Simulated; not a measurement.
# Charge state −2 of Al_H in AlH3 (R-3c)

How does the lattice of AlH3 (R-3c) respond to Al_H at charge −2, and which states lie at the filling edge? The model is a cell of 64 host atoms with 1 H taken out and 1 Al put in.

Program: an electronic-structure code. Level of theory: plane-wave PAW DFT, r2SCAN; relaxation and single points of a defect supercell at fixed charge in a uniform background. Results are calculated unless marked as measured.

## 1. The starting structure

The cell holds 64 atoms: 17 Al and 47 H. Cell: a = 9.364 Å, b = 9.364 Å, c = 9.364 Å, α = 56.5°, β = 56.5°, γ = 56.5°. It derives from AlH3 (space group R-3c). Nearest the centre at fractional (0.375, 0.561, 0.689): Al28 at 0.00 Å, Al25 at 1.71 Å, Al58 at 1.71 Å, H31 at 2.41 Å, H23 at 2.41 Å, H29 at 2.41 Å, H13 at 2.41 Å, H32 at 2.42 Å. The cell carries charge −2.

As a file:

```xyz
64
Lattice="4.4328 2.5593 7.8409 -4.4328 2.5593 7.8409 0.0000 -5.1186 7.8409" Properties=species:S:1:pos:R:3 pbc="T T T"
Al    0.0000    0.0000    5.8806
Al    0.0000    0.0000    0.0000
H    -0.8260    1.1286    4.9005
H     1.3904    0.1510    4.9005
H     0.5644    1.2796    6.8608
H    -1.3904   -0.1510    6.8608
H     0.8260   -1.1286    6.8608
H    -0.5644   -1.2796    4.9005
Al    0.0000   -2.5593    9.8011
Al    0.0000   -2.5593    3.9204
H    -0.8260   -1.4307    8.8210
H     1.3904   -2.4083    8.8210
H     0.5644   -1.2796   10.7812
H    -1.3904   -2.7103   10.7812
H     0.8260   -3.6879   10.7812
H    -0.5644   -3.8389    8.8210
Al   -2.2164    1.2796    9.8011
Al   -2.2164    1.2796    3.9204
H    -3.0424    2.4083    8.8210
H    -0.8260    1.4307    8.8210
H    -1.6520    2.5593   10.7812
H    -3.6068    1.1286   10.7812
H    -1.3904    0.1510   10.7812
H    -2.7808    0.0000    8.8210
Al   -2.2164   -1.2796   13.7215
Al   -2.2164   -1.2796    7.8409
H    -3.0424   -0.1510   12.7414
Al   -0.8260   -1.1286   12.7414
H    -1.6520    0.0000   14.7016
H    -3.6068   -1.4307   14.7016
H    -1.3904   -2.4083   14.7016
H    -2.7808   -2.5593   12.7414
Al    2.2164    1.2796    9.8011
Al    2.2164    1.2796    3.9204
H     1.3904    2.4083    8.8210
H     3.6068    1.4307    8.8210
H     2.7808    2.5593   10.7812
H     0.8260    1.1286   10.7812
H     3.0424    0.1510   10.7812
H     1.6520    0.0000    8.8210
Al    2.2164   -1.2796   13.7215
Al    2.2164   -1.2796    7.8409
H     1.3904   -0.1510   12.7414
H     3.6068   -1.1286   12.7414
H     2.7808    0.0000   14.7016
H     0.8260   -1.4307   14.7016
H     3.0424   -2.4083   14.7016
H     1.6520   -2.5593   12.7414
Al    0.0000    2.5593   13.7215
Al    0.0000    2.5593    7.8409
H    -0.8260    3.6879   12.7414
H     1.3904    2.7103   12.7414
H     0.5644    3.8389   14.7016
H    -1.3904    2.4083   14.7016
H     0.8260    1.4307   14.7016
H    -0.5644    1.2796   12.7414
Al    0.0000    0.0000   17.6419
Al    0.0000    0.0000   11.7613
H    -0.8260    1.1286   16.6618
H     1.3904    0.1510   16.6618
H     0.5644    1.2796   18.6220
H    -1.3904   -0.1510   18.6220
H     0.8260   -1.1286   18.6220
H    -0.5644   -1.2796   16.6618
```

The host's dielectric constants go in as inputs: (4.62, 4.62, 4.82) for the electrons alone, (11.29, 11.29, 13.67) with the ions, computed on the host (DFPT, PBEsol, on the r2SCAN cell), and a cell off the functional's own equilibrium shifts the ionic part.

The cell's shortest repeat is 8.9 Å.

## 2. Relaxing the atoms, r2SCAN

Each atom starts 0.05 Å or so off its site in a random direction: a symmetric start keeps its symmetry, and would miss off-centre moves and Jahn–Teller distortions. Forces are taken at the zone centre alone. The cell holds 2 electrons more than the neutral one, with a uniform background that keeps it neutral on the whole.

qm2.relax/input.yaml reads:

```yaml
crystal:
  lattice:
    - [2.21641367, 1.27964705, 3.92043063]
    - [-2.21641367, 1.27964705, 3.92043063]
    - [0.0, -2.55929405, 3.92043065]
  atoms:
    - { symbol: Al, position: [0.5, 0.5, 0.5] }
    - { symbol: Al, position: [0.0, 0.0, 0.0] }
    - { symbol: H, position: [0.37732822, 0.75, 0.12267178] }
    - { symbol: H, position: [0.75, 0.12267178, 0.37732822] }
    - { symbol: H, position: [0.87732822, 0.62267178, 0.25] }
    - { symbol: H, position: [0.25, 0.87732822, 0.62267178] }
    - { symbol: H, position: [0.62267178, 0.25, 0.87732822] }
    - { symbol: H, position: [0.12267178, 0.37732822, 0.75] }
  supercell: [2, 2, 2]
  defects: [{ substitution: { at: 27, symbol: Al } }]
total_charge: -2
basis:
  ecutwfc: 500
  xc_grid: 2
hamiltonian:
  xc: r2scan
kpoints:
  mp_grid: { grid: [1, 1, 1] }
scf:
  occupations: { method: fixed }
  max_iter: 100
output:
  forces: true
  charged_corrections:
    epsilon: [4.62, 4.62, 4.82]
    static_epsilon: [11.29, 11.29, 13.67]
relax:
  f_tol: 0.02
  max_steps: 80
  random_displacement: { amplitude: 0.05, seed: 7286 }
checkpoint:
  write: "../qm2.relax.run"
  compress: false
  write_wavefunctions: true
  write_every: 100000
```

Command:

```bash
$ dft run input.yaml --threads 2 --pin off --max-ram 3768MiB --backend cpu --events-out ev --progress --plain --runs-dir out
```

Numbers of over 12 decimals in the logs are rounded to 6 here.

Output:

```text
[... repeated set-up lines and file paths are left out, and long positions are rounded to six places ...]
Engine: dft, x86_64-unknown-linux-gnu
Pseudopotentials: kind: paw
Pseudopotential: Al, paw, valence charge 3, recommended cutoff 500 eV (meta_gga), Al.paw
Pseudopotential: H, paw, valence charge 1, recommended cutoff 500 eV (meta_gga), H.paw
Functional definition: r2SCAN
  parameter k0 = 0.174
  parameter k1 = 0.065
  parameter a1 = 4.9479
  exchange = r2scan_x(k0 = k0, k1 = k1, a1 = a1)
  correlation = r2scan_c
Crystal: 64 atoms, lattice volume = 533.723 Å³
Basis set: ecut = 500 eV, 13541 PW (Γ), exchange–correlation on 144×144×144 points (8 copies of the dense FFT grid, shifted against one another)
Bands: 114, of which v1, the nominal top of the filled ones, is band 50 counted from 1 (49 counted from 0)
Symmetry: 1 space group operations
k-points: 1
Non-local potential: Al, projectors of the file, l = 0: 2, l = 1: 2, l = 2: 1
Non-local potential: H, projectors of the file, l = 0: 2, l = 1: 1
PAW form: soft (Blöchl's): semilocal exchange-correlation on the pseudo side does not see the compensation charge
PAW frozen core: Al, regenerated for the run's functional (the file was generated under x = pbe(κ = 0.804, μ = 0.219515), c = pbe(β = 0.066725))
PAW one-centre angular grid: Al, 302 points (default); XC on 160 Gauss nodes
PAW one-centre angular grid: H, 302 points (default); XC on 160 Gauss nodes
Initial density: superposition of atomic densities (neutral atoms scaled as one to the charged cell's electrons: chi_scale 0, normalization atom), corrected by the library's trained network
Initial wavefunctions: pseudopotential atomic-orbital guess
Functional: x = r2scan, c = r2scan; τ floored in thin density (d = 2e-4 eV/Å³)
SCF iter   1: F=—  HF=-9914.312962 eV  |F-HF|=—  |Δ(HF+E_count)|=         —  Δρ=8.92e-3  dr2=1.29e0  dr2_τ=3.33e-1  ethr=1.77e-3  ⟨swp⟩=6.0  Hψ=389  notcnv=0  defer=62
preconditioner: auto → Resta (q_TF=auto, 2.064 Å⁻¹)  ε∞=2.7  [insulator: Δε(μ)=0.176 eV  Ē_g=12.215 eV  n_scr=70 (ndim 8)  ℏωp=16.1 eV  f_vac=0.000  ε∞_Penn≈2.7]
SCF iter   2: F=—  HF=-9914.184893 eV  |F-HF|=—  |Δ(HF+E_count)|=   1.28e-1  Δρ=4.86e-3  dr2=2.12e-1  dr2_τ=1.75e-3  ethr=1.29e-3  ⟨swp⟩=2.0  Hψ=151  notcnv=0  defer=60
SCF iter   3: F=—  HF=-9914.203370 eV  |F-HF|=—  |Δ(HF+E_count)|=   1.85e-2  Δρ=5.45e-3  dr2=3.06e-1  dr2_τ=1.59e-3  ethr=2.12e-4  ⟨swp⟩=3.0  Hψ=106  notcnv=0  defer=62
SCF iter   4: F=—  HF=-9914.190271 eV  |F-HF|=—  |Δ(HF+E_count)|=   1.31e-2  Δρ=3.29e-3  dr2=1.06e-1  dr2_τ=6.28e-4  ethr=2.12e-4  ⟨swp⟩=2.0  Hψ=56  notcnv=0  defer=62
SCF iter   5: F=—  HF=-9914.186543 eV  |F-HF|=—  |Δ(HF+E_count)|=   3.73e-3  Δρ=1.84e-3  dr2=3.45e-2  dr2_τ=7.69e-5  ethr=1.06e-4  ⟨swp⟩=1.0  Hψ=55  notcnv=0  defer=62
SCF iter   6: F=—  HF=-9914.199156 eV  |F-HF|=—  |Δ(HF+E_count)|=   1.26e-2  Δρ=9.43e-3  dr2=1.31e0  dr2_τ=2.80e-3  ethr=3.45e-5  ⟨swp⟩=2.0  Hψ=58  notcnv=0  defer=62  recentre
SCF iter   7: F=—  HF=-9914.186676 eV  |F-HF|=—  |Δ(HF+E_count)|=   1.25e-2  Δρ=1.86e-3  dr2=4.52e-2  dr2_τ=1.11e-4  ethr=3.45e-5  ⟨swp⟩=2.0  Hψ=57  notcnv=0  defer=61
SCF iter   8: F=—  HF=-9914.190027 eV  |F-HF|=—  |Δ(HF+E_count)|=   3.35e-3  Δρ=3.45e-3  dr2=1.27e-1  dr2_τ=4.03e-4  ethr=3.45e-5  ⟨swp⟩=1.0  Hψ=55  notcnv=0  defer=60  recentre
SCF iter   9: F=—  HF=-9914.186243 eV  |F-HF|=—  |Δ(HF+E_count)|=   3.78e-3  Δρ=1.41e-3  dr2=2.86e-2  dr2_τ=3.46e-5  ethr=3.45e-5  ⟨swp⟩=1.0  Hψ=55  notcnv=0  defer=60
SCF iter  10: F=—  HF=-9914.185798 eV  |F-HF|=—  |Δ(HF+E_count)|=   4.45e-4  Δρ=1.15e-3  dr2=1.91e-2  dr2_τ=2.95e-5  ethr=2.86e-5  ⟨swp⟩=1.0  Hψ=55  notcnv=0  defer=60
[...]
SCF iter  91: F=—  HF=-9914.184344 eV  |F-HF|=—  |Δ(HF+E_count)|=   7.13e-6  Δρ=8.87e-4  dr2=1.11e-2  dr2_τ=2.25e-5  ethr=1.08e-5  ⟨swp⟩=1.0  Hψ=55  notcnv=0  defer=59
SCF iter  92: F=—  HF=-9914.184335 eV  |F-HF|=—  |Δ(HF+E_count)|=   8.53e-6  Δρ=8.85e-4  dr2=1.11e-2  dr2_τ=2.27e-5  ethr=1.08e-5  ⟨swp⟩=1.0  Hψ=55  notcnv=0  defer=59
SCF iter  93: F=—  HF=-9914.184331 eV  |F-HF|=—  |Δ(HF+E_count)|=   3.89e-6  Δρ=8.84e-4  dr2=1.11e-2  dr2_τ=2.29e-5  ethr=1.08e-5  ⟨swp⟩=1.0  Hψ=55  notcnv=0  defer=59
SCF iter  94: F=—  HF=-9914.184274 eV  |F-HF|=—  |Δ(HF+E_count)|=   5.77e-5  Δρ=9.04e-4  dr2=1.19e-2  dr2_τ=2.37e-5  ethr=1.08e-5  ⟨swp⟩=1.0  Hψ=55  notcnv=0  defer=59
SCF iter  95: F=—  HF=-9914.184293 eV  |F-HF|=—  |Δ(HF+E_count)|=   1.96e-5  Δρ=8.93e-4  dr2=1.16e-2  dr2_τ=2.33e-5  ethr=1.08e-5  ⟨swp⟩=1.0  Hψ=55  notcnv=0  defer=59
SCF iter  96: F=—  HF=-9914.184283 eV  |F-HF|=—  |Δ(HF+E_count)|=   9.87e-6  Δρ=8.96e-4  dr2=1.17e-2  dr2_τ=2.35e-5  ethr=1.08e-5  ⟨swp⟩=1.0  Hψ=55  notcnv=0  defer=59
SCF iter  97: F=—  HF=-9914.186419 eV  |F-HF|=—  |Δ(HF+E_count)|=   2.14e-3  Δρ=9.42e-3  dr2=1.26e0  dr2_τ=2.62e-3  ethr=1.08e-5  ⟨swp⟩=1.0  Hψ=55  notcnv=0  defer=59  recentre
SCF iter  98: F=—  HF=-9914.184378 eV  |F-HF|=—  |Δ(HF+E_count)|=   2.04e-3  Δρ=8.31e-3  dr2=9.98e-1  dr2_τ=2.00e-3  ethr=1.08e-5  ⟨swp⟩=1.0  Hψ=173  notcnv=0
SCF iter  99: F=—  HF=-9914.184374 eV  |F-HF|=—  |Δ(HF+E_count)|=   3.92e-6  Δρ=1.41e-3  dr2=2.04e-2  dr2_τ=6.29e-5  ethr=1.08e-5  ⟨swp⟩=1.0  Hψ=173  notcnv=0
SCF iter 100: F=—  HF=-9914.184380 eV  |F-HF|=—  |Δ(HF+E_count)|=   5.96e-6  Δρ=9.04e-4  dr2=1.08e-2  dr2_τ=2.45e-5  ethr=1.08e-5  ⟨swp⟩=1.0  Hψ=173  notcnv=0
Error: did not converge after 100 iterations: dr2 = 1.08e-2 (threshold 1.00e-5), under the density mixer `msr1`, which `scf.mixing.algorithm: auto` chose by the deck's other keys (type `scf.mixing.algorithm: msr1` to keep it); [...]
```

Wall time 1.7 min (2 threads of Intel Xeon Platinum 8259CL at 2.50GHz (Skylake/Cascade Lake), shared host); peak memory 0.81 GiB.

The column dr2 measures how far the density is from self-consistency, as an energy; F and HF (Harris–Foulkes) agree once it is small.

Residual by cycle:

cycle, log10 residual and a bar from the least value:
```
        1        0.1 ##############################
       10       -1.7 ####
       19        0.1 #############################
       28       -1.9 ##
       37        0.1 ##############################
       46        0.1 ##############################
       55       -1.9 
       64       -2.0 
       73       -1.9 
       82        0.1 ##############################
       91       -2.0 
      100       -2.0
```

The run stopped without converging, so none of its numbers is a property of the system.

After 100 cycles the residual stands at 0.011, against 0.012 at cycle 51 and a least value of 0.011. The cap of 100 cycles in the input ended the loop.

The program's message: “Error: did not converge after 100 iterations: dr2 = 1.08e-2 (threshold 1.00e-5), under the density mixer `msr1`, which `scf.mixing.algorithm: auto` chose by the deck's other keys (type `scf.mixing.alg …”

(Part 1 of 3 ends here.)

[Logs are printed without paths, hosts, clocks, repeated set-up lines and the standing remarks that a program may print on its own settings, such as how far it seeks lower states.]

[Hosts, paths, dates, database ids (printed as entryN), source tags and the programs' standing remarks are cut or masked in the printed files.]

[A defect's name tells the site on which it was built; relaxed atoms can leave that site.]

[For some hosts the program warned that the k-mesh of the response run may be too coarse for force constants and the static dielectric constant; such warnings are not shown here.]
